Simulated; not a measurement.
# CuSO4 (Chalcocyanite): the spin model worked by hand

The couplings of CuSO4 (Chalcocyanite) come from one DFT run. What ordering temperature do they give in mean field, and can the program's values be reproduced by hand?

Calculated with an electronic-structure code; PBEsol with U = 6 eV on Cu d; plane-wave spin-polarised DFT, collinear, default PAW files, exchange couplings from one run's states.

In doubt: couplings from runs with rigid moments are approximate, which bears on exchange couplings and what follows from them.

### Step 1. Starting point

Symmetry: Pnma, No. 62, orthorhombic system. Conventional cell: a = 8.409 Å, b = 6.709 Å, c = 4.833 Å, α = 90.00°, β = 90.00°, γ = 90.00°. Cu has 6 O at 1.92 to 2.37 Å nearest. Nearest to S lie 4 O at 1.45 to 1.52 Å. Nearest to O lie 1 S at 1.45 Å and 2 Cu at 2.37 Å. Nearest to O lie 1 S at 1.52 Å and 2 Cu at 2.05 Å. Nearest to O lie 1 S at 1.47 Å and 1 Cu at 1.92 Å. Farther neighbours and most contacts between anions are not listed.

### Step 2. Given

Input file input.yaml:

```yaml
crystal:
  lattice:
    - [8.409, 0.0, 0.0]
    - [0.0, 6.709, 0.0]
    - [0.0, 0.0, 4.833]
  atoms:
    - { symbol: Cu, position: [0.0, 0.0, 0.0], spin: 0.7 }
    - { symbol: Cu, position: [0.5, 0.0, 0.5], spin: 0.7 }
    - { symbol: Cu, position: [0.5, 0.5, 0.5], spin: -0.7 }
    - { symbol: Cu, position: [0.0, 0.5, 0.0], spin: -0.7 }
    - { symbol: S, position: [0.18363, 0.25, 0.44979] }
    - { symbol: S, position: [0.31637, 0.75, 0.94979] }
    - { symbol: S, position: [0.68363, 0.25, 0.05021] }
    - { symbol: S, position: [0.81637, 0.75, 0.55021] }
    - { symbol: O, position: [0.1293, 0.25, 0.7353] }
    - { symbol: O, position: [0.3707, 0.75, 0.2353] }
    - { symbol: O, position: [0.6293, 0.25, 0.7647] }
    - { symbol: O, position: [0.8707, 0.75, 0.2647] }
    - { symbol: O, position: [0.3646, 0.25, 0.4385] }
    - { symbol: O, position: [0.1354, 0.75, 0.9385] }
    - { symbol: O, position: [0.8646, 0.25, 0.0615] }
    - { symbol: O, position: [0.6354, 0.75, 0.5615] }
    - { symbol: O, position: [0.1328, 0.0674, 0.3083] }
    - { symbol: O, position: [0.3672, 0.9326, 0.8083] }
    - { symbol: O, position: [0.6328, 0.4326, 0.1917] }
    - { symbol: O, position: [0.8672, 0.5674, 0.6917] }
    - { symbol: O, position: [0.8672, 0.9326, 0.6917] }
    - { symbol: O, position: [0.6328, 0.0674, 0.1917] }
    - { symbol: O, position: [0.3672, 0.5674, 0.8083] }
    - { symbol: O, position: [0.1328, 0.4326, 0.3083] }
magnetization:
  spin_polarized: true
kpoints:
  mp_grid: { grid: [4, 4, 6] }
  band_path:
    path:
      - [0.0, 0.0, 0.0]
      - [0.5, 0.0, 0.0]
      - [0.5, 0.5, 0.0]
      - [0.0, 0.0, 0.0]
      - [0.0, 0.0, 0.5]
      - [0.5, 0.5, 0.5]
      - [0.0, 0.5, 0.0]
    npoints: 11
hamiltonian:
  xc: pbesol
  hubbard:
    sites: [{ species: Cu, l: d, u_eff: 6.0, starting_ns: occupation_matrices }]
    projectors: ortho-atomic
scf:
  occupations: { method: fermi_dirac, width: 0.1 }
  lower_state_search: "off"
output:
  write_bands: true
  eigenstates:
    nscf_kmesh: { grid: [4, 4, 6] }
    top_band: c196
    exchange_couplings: { magnetic: [{ species: Cu }] }
checkpoint:
  read: ground.run
```

On the command line:

```console
$ dft run input.yaml --threads 32 --pin off --max-ram 92160MiB --backend cuda --events-out ev --progress --plain --runs-dir out --max-vram 78GiB
```

Numbers of over 12 decimals in the logs are rounded to 6 here.

Log:

```text
[...]
k-point 39 ↓: bands = ["-106.6767", "-106.6767", "-105.7382", "-105.7382", "-64.8906", "-64.8906", "-64.4499", "-64.4499", "-63.5784", "-63.5784", "-63.4068", "-63.4068", "-63.1810", "-63.1810", "-62.8140", "-62.8140", "-17.9892", "-17.9892", "-17.9779", "-17.9779", "-13.9877", "-13.9877", "-13.9724", "-13.9724", "-13.7634", "-13.7634", "-13.7441", "-13.7441", "-13.6107", "-13.6107", "-13.5855", "-13.5855", "-4.349 [...]
Occupation matrices written to <dir>
[key lines of the parts left out:]
SCF converged after 16 iterations
```

Elapsed: 41 s, on 1 × NVIDIA GB200 with 32 threads of Arm Neoverse V2, shared host; peak memory 6.4 GiB; 6.5 min of CPU time.

This run about the antiferromagnetic state, at constrained moments, gave the couplings below. The convention is E = −Σ J_ij e_i·e_j over ordered pairs of unit vectors, so every pair counts twice and J > 0 favours parallel moments. The Cu atoms that carry the moments see the same couplings, so one of them stands for all; s is +1 for neighbours whose moment is parallel in this state and −1 for opposed ones.

```csv
distance (Å),neighbours z,s,J (meV)
3.35,2,-1,-2.41
4.83,2,+1,0.0218
4.85,4,+1,-0.07
5.88,4,-1,0.0465
5.90,4,-1,-0.948
5.90,4,-1,0.00188
```

Shells beyond 5.90 Å are left out: from this cut on the running sum stays, over the next shells, within 2.5 % of the sum out to 9.7 Å, so closeness to the program's value is partly built in; the exercise shows the formula.

### Step 3. Mean-field temperature

Replace the neighbours of one spin by their thermal mean, ⟨e_j⟩ = s_j m ẑ. Since each pair enters the energy twice, the spin feels E = −h e_z with h = 2 J₀ m and J₀ = Σ z s J. A classical unit vector in this field has m = L(h/k_BT), and the Langevin function starts as L(x) ≈ x/3. A solution with m ≠ 0 first appears where 2 J₀/(3 k_BT) = 1.

| distance (Å) | z × s × J | term (meV) | running J₀ (meV) | 2 J₀/3k_B (K) |
| --- | --- | --- | --- | --- |
| 3.35 | 2 × (-1) × (-2.41) | 4.82 | 4.82 | 37.3 |
| 4.83 | 2 × (+1) × (0.0218) | 0.0436 | 4.86 | 37.6 |
| 4.85 | 4 × (+1) × (-0.07) | -0.28 | 4.58 | 35.5 |
| 5.88 | 4 × (-1) × (0.0465) | -0.186 | 4.40 | 34.0 |
| 5.90 | 4 × (-1) × (-0.948) | 3.79 | 8.19 | 63.4 |
| 5.90 | 4 × (-1) × (0.00188) | -0.00752 | 8.18 | 63.3 |

With k_B = 0.08617 meV/K: T = 2 × 8.182 / (3 × 0.08617) = 63.3 K. The program, summing all shells, gives 63.6 K.

### Step 4. Energies of other orders

The energy of a collinear order is −Σ z s J a spin, with the signs s of that order. Summed by program over every pair out to 9.7 Å, against the free energies of self-consistent runs at a smearing of 0.1 eV (meV a magnetic atom, above «antiferro ++−−»; q in fractions of the reciprocal vectors of the smallest cell):

| typed order | from the couplings | self-consistent | largest moment (μB) |
| --- | --- | --- | --- |
| antiferro +−+− | 6.93 | 7.14 | 0.71 |
| ferri +++− | 8.08 | 8.44 | 0.72 |
| antiferro +−−+ | 8.60 | 8.89 | 0.72 |
| ferro ++++ | 16.8 | 18.0 | 0.72 |

### Step 5. Outcome

| Property | Result |
| --- | --- |
| J₀ from the table | 8.18 meV |
| mean-field temperature by hand | 63.3 K |
| mean-field temperature of the program | 63.6 K |

**Reading.** The table gives J₀ = 8.18 meV and a mean-field temperature of 63.3 K, 0.48 % from the program's value. Summed by distance, the neighbours at 3.35 Å support the order most, with 4.82 meV. The negative terms, 3 of 6, work against the order and lower J₀ by 0.474 meV together. The couplings miss the energies of the other orders by up to 7 %; leaving out the last 1 Å of pairs moves the sums by up to 0.0119 meV. Fluctuations lower the estimate: 39.6 K by Tyablikov, against 63.6 K in mean field.

To bear in mind: In sibling runs with other settings (the kind of rotation, the Hubbard U, the functional and Hund's J; 7 of 7 at rigid moments) the mean-field temperature, where this order stays the lowest by its couplings, runs from 53.4 to 98.5 K; it is not, or not firmly, in 1 (U = 0). This exercise is set only for crystals whose listed pairs give the program's mean-field value within 4 %, so that agreement is no test of the method. Temperatures are for classical spins of fixed length. The cell is a database entry; whether it is the phase that this substance takes at low temperature was not checked, so the results belong to this structure alone. The program's own search for lower states was off in the run that this rests on.

[Logs and program files are shortened in this print: banners, set-up blocks, solver, clock and traceback lines can be left out without a mark of their own.]

[Logs are printed without paths, hosts, clocks, repeated set-up lines and the standing remarks that a program may print on its own settings, such as how far it seeks lower states.]

[Hosts, paths, dates, database ids (printed as entryN), source tags and the programs' standing remarks are cut or masked in the printed files.]

[Where a cell is said to come from a database of computed structures, the database is the Materials Project.]
